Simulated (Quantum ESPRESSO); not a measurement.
## CaF2 (Fluorite): from Born charge to LO-TO splitting

Aim: work out the LO frequency and the static dielectric constant of CaF2 (Fluorite) from one linear-response run, then check them.

Program: Quantum ESPRESSO 7.5. Level of theory: DFT LDA, scalar-relativistic, plane waves, PseudoDojo norm-conserving pseudopotentials. Results are calculated unless marked as measured.

## Step 1: The relaxed structure

The structure is cubic, space group Fm-3m (No. 225). Conventional cell: a = 5.320 Å, b = 5.320 Å, c = 5.320 Å, α = 90.00°, β = 90.00°, γ = 90.00°. Nearest to Ca lie 8 F at 2.30 Å. Nearest to F lie 4 Ca at 2.30 Å. Farther neighbours and most contacts between anions are not listed.

This is the cell after its relaxation at this level of theory, not the database cell from which that began.

## Step 2: What the response run gave

A linear-response run on the relaxed cell, with the response to an electric field; only its zone-centre results are used. Cutoff 84 Ry, k mesh 6×6×6.

Log:

```text
[banners, grids, parts of the stress and lines that vanish by symmetry left out]
Program PHONON v.7.5
     Reading xml data from directory:

[...]
Exchange-correlation= PW
                           (   1   4   0   0   0   0   0)
[...]
kinetic-energy cut-off    =      84.0000  Ry
     charge density cut-off    =     336.0000  Ry
     convergence threshold     =      1.0E-18
[...]
Exchange-correlation= PW
                           (   1   4   0   0   0   0   0)
[...]
q = (   0.0000000   0.0000000   0.0000000 )
     49 Sym.Ops. (with q -> -q+G )
     G cutoff =  430.1693  (  26469 G-vectors)     FFT grid: ( 45, 45, 45)
     number of k points=    16
[...]
Mode symmetry, O_h (m-3m)  point group:
[...]
Dielectric constant
[...]
End of electric fields calculation
          Dielectric constant in cartesian axis
          (       2.364203055      -0.000000000       0.000000000 )
          (      -0.000000000       2.364203055       0.000000000 )
          (       0.000000000      -0.000000000       2.364203055 )
          Effective charges (d Force / dE) in cartesian axis without acoustic sum rule applied (asr)
           atom    1  Ca    Mean Z*:        2.38211
      Ex  (        2.38211        0.00000        0.00000 )
      Ey  (        0.00000        2.38211       -0.00000 )
      Ez  (        0.00000       -0.00000        2.38211 )
           atom    2  F     Mean Z*:       -1.19062
      Ex  (       -1.19062        0.00000        0.00000 )
      Ey  (        0.00000       -1.19062        0.00000 )
      Ez  (        0.00000        0.00000       -1.19062 )
           atom    3  F     Mean Z*:       -1.19062
      Ex  (       -1.19062        0.00000        0.00000 )
      Ey  (        0.00000       -1.19062        0.00000 )
      Ez  (        0.00000        0.00000       -1.19062 )
          Effective charges Sum: Mean:        0.00087
[...]
Effective charges (d Force / dE) in cartesian axis with asr applied:
           atom    1  Ca    Mean Z*:        2.38182
[...]
atom    2  F     Mean Z*:       -1.19091
[...]
atom    3  F     Mean Z*:       -1.19091
[...]
Representation #   1 modes #   1   2   3
[...]
End of self-consistent calculation
     Convergence has been achieved
     Representation #   2 modes #   4   5   6
[...]
End of self-consistent calculation
     Convergence has been achieved
     Representation #   3 modes #   7   8   9
[...]
End of self-consistent calculation
     Convergence has been achieved
[...]
Dielectric constant in cartesian axis
          (       2.364203055      -0.000000000       0.000000000 )
          (      -0.000000000       2.364203055       0.000000000 )
          (       0.000000000      -0.000000000       2.364203055 )
          Effective charges (d Force / dE) in cartesian axis without acoustic sum rule applied (asr)
           atom    1  Ca    Mean Z*:        2.38211
      Ex  (        2.38211        0.00000        0.00000 )
      Ey  (        0.00000        2.38211       -0.00000 )
      Ez  (        0.00000       -0.00000        2.38211 )
           atom    2  F     Mean Z*:       -1.19062
      Ex  (       -1.19062        0.00000        0.00000 )
      Ey  (        0.00000       -1.19062        0.00000 )
      Ez  (        0.00000        0.00000       -1.19062 )
           atom    3  F     Mean Z*:       -1.19062
      Ex  (       -1.19062        0.00000        0.00000 )
      Ey  (        0.00000       -1.19062        0.00000 )
      Ez  (        0.00000        0.00000       -1.19062 )
          Effective charges Sum: Mean:        0.00087
[...]
Effective charges (d Force / dE) in cartesian axis with asr applied:
           atom    1  Ca    Mean Z*:        2.38182
[...]
atom    2  F     Mean Z*:       -1.19091
[...]
atom    3  F     Mean Z*:       -1.19091
[...]
q = (    0.000000000   0.000000000   0.000000000 )
[...]
freq (    1) =      -0.078275 [THz] =      -2.610971 [cm-1]
     freq (    2) =      -0.078275 [THz] =      -2.610971 [cm-1]
     freq (    3) =      -0.078275 [THz] =      -2.610971 [cm-1]
     freq (    4) =       8.358808 [THz] =     278.819821 [cm-1]
     freq (    5) =       8.358808 [THz] =     278.819821 [cm-1]
     freq (    6) =       8.358808 [THz] =     278.819821 [cm-1]
     freq (    7) =      10.180153 [THz] =     339.573344 [cm-1]
     freq (    8) =      10.180153 [THz] =     339.573344 [cm-1]
     freq (    9) =      10.180153 [THz] =     339.573344 [cm-1]
[...]
Mode symmetry, O_h (m-3m)  point group:
     freq (   1-   3) =         -2.6  [cm-1]   --> T_1u G_15  G_4- I
     freq (   4-   6) =        278.8  [cm-1]   --> T_1u G_15  G_4- I
     freq (   7-   9) =        339.6  [cm-1]   --> T_2g G_25' G_5+ R

   JOB DONE.
```

| quantity | value |
| --- | --- |
| cell volume Ω (Å³) | 37.651 |
| mass of Ca (u) | 40.078 |
| mass of F (u) | 18.998 |
| Born charge of Ca, raw (e) | 2.382 |
| Born charge of F, raw (e) | -1.191 |
| ε∞ | 2.364 |
| ω(TO) after the sum rule (cm⁻¹) | 278.8 |

## Step 3: The calculation

The charges must sum to zero over the cell; taking off their mean, 0.000 e, leaves Z* = 2.382 e on Ca. In the polar mode Ca moves against the two F, so the reduced mass is μ = 40.08 × 38.00 / 78.07 = 19.505 u.

A longitudinal wave builds up a field that adds to the restoring force: ω(LO)² = ω(TO)² + 4π Z*² / (μ Ω ε∞), in Hartree atomic units. With μ = 35555 electron masses and Ω = 254.08 bohr³ the second term is 3.3378e-06 Ha², or 160778 cm⁻² (1 Ha = 219474.6 cm⁻¹).

So ω(LO) = √(77746 + 160778) = 488.4 cm⁻¹, and by the Lyddane-Sachs-Teller relation ε₀ = ε∞ (ω(LO)/ω(TO))² = 7.25.

## Step 4: Check against the program

The analysis program adds the same non-analytic term to the full matrix, here for q along (1 0 0).

Log:

```text
[banners, grids, parts of the stress and lines that vanish by symmetry left out]
[banner, memory and clock lines left out]
Program DYNMAT v.7.5

     Reading Dynamical Matrix from file g.dyn
     ...Force constants read
     ...epsilon and Z* read

     Polarizability (A^3 units)
     multiply by 0.687411 for Clausius-Mossotti correction
         4.087402   -0.000000    0.000000
        -0.000000    4.087402   -0.000000
         0.000000    0.000000    4.087402

     IR activities are in (D/A)^2/amu units

# mode   [cm-1]    [THz]      IR
    1     -0.00   -0.0000    0.0000
    2     -0.00   -0.0000    0.0000
[...]
8    339.59   10.1806    0.0000
    9    488.39   14.6417    6.7103

[end of the log left out, with the tail of the file of modes that dynmat.x writes under the same name]
```

ε₀ comes from the program's run without a direction of q.

| quantity | by hand | program |
| --- | --- | --- |
| ω(LO) (cm⁻¹) | 488.4 | 488.4 |
| ε₀ | 7.25 | 7.25 |

## Step 5: Summary of results

| Property | Result |
| --- | --- |
| TO mode | 278.8 cm⁻¹ |
| LO mode | 488.4 cm⁻¹ |
| static dielectric constant | 7.253 |

In words: The LO mode of CaF2 (Fluorite) lies at 488 cm⁻¹, 210 cm⁻¹ above the TO mode; the formula meets the program within 0.1 cm⁻¹, as it must for a cubic crystal with one polar mode. ω(LO)² − ω(TO)² goes with Z*²/ε∞: an error of 5 % in ε∞ would move the LO mode by 7.9 cm⁻¹, and semilocal functionals tend to overestimate ε∞. These are harmonic values at zero temperature, at the volume of this functional, for the structure held cubic; stability elsewhere in the zone is no part of this calculation.

Wall times in the study that this comes from, which may hold more runs than are used here (LDA, CaF2, 3 atoms, k-mesh 6×6×6, cutoff 84 Ry), on shared hosts:

| program | run | hardware | runs | wall time |
| --- | --- | --- | --- | --- |
| Quantum ESPRESSO's pw.x | SCF | 4 MPI ranks of Arm Neoverse V1 | 1 | 7.2 s |
| Quantum ESPRESSO's ph.x | phonons by linear response | 4 MPI ranks of Arm Neoverse V1 | 1 | 2.3 min |
| Quantum ESPRESSO's dynmat.x | zone-centre modes, IR and Raman | 1 thread of Arm Neoverse V1 | 2 | 0.44 to 0.45 s each |

Each time is that of one step. Some steps read the files of earlier runs, which need not all be listed here.

[Host names and launcher messages were left out of these logs when they were recorded.]

[Logs are printed without paths, hosts, clocks, repeated set-up lines and the standing remarks that a program may print on its own settings, such as how far it seeks lower states.]

[Hosts, paths, dates, database ids (printed as entryN), source tags and the programs' standing remarks are cut or masked in the printed files.]
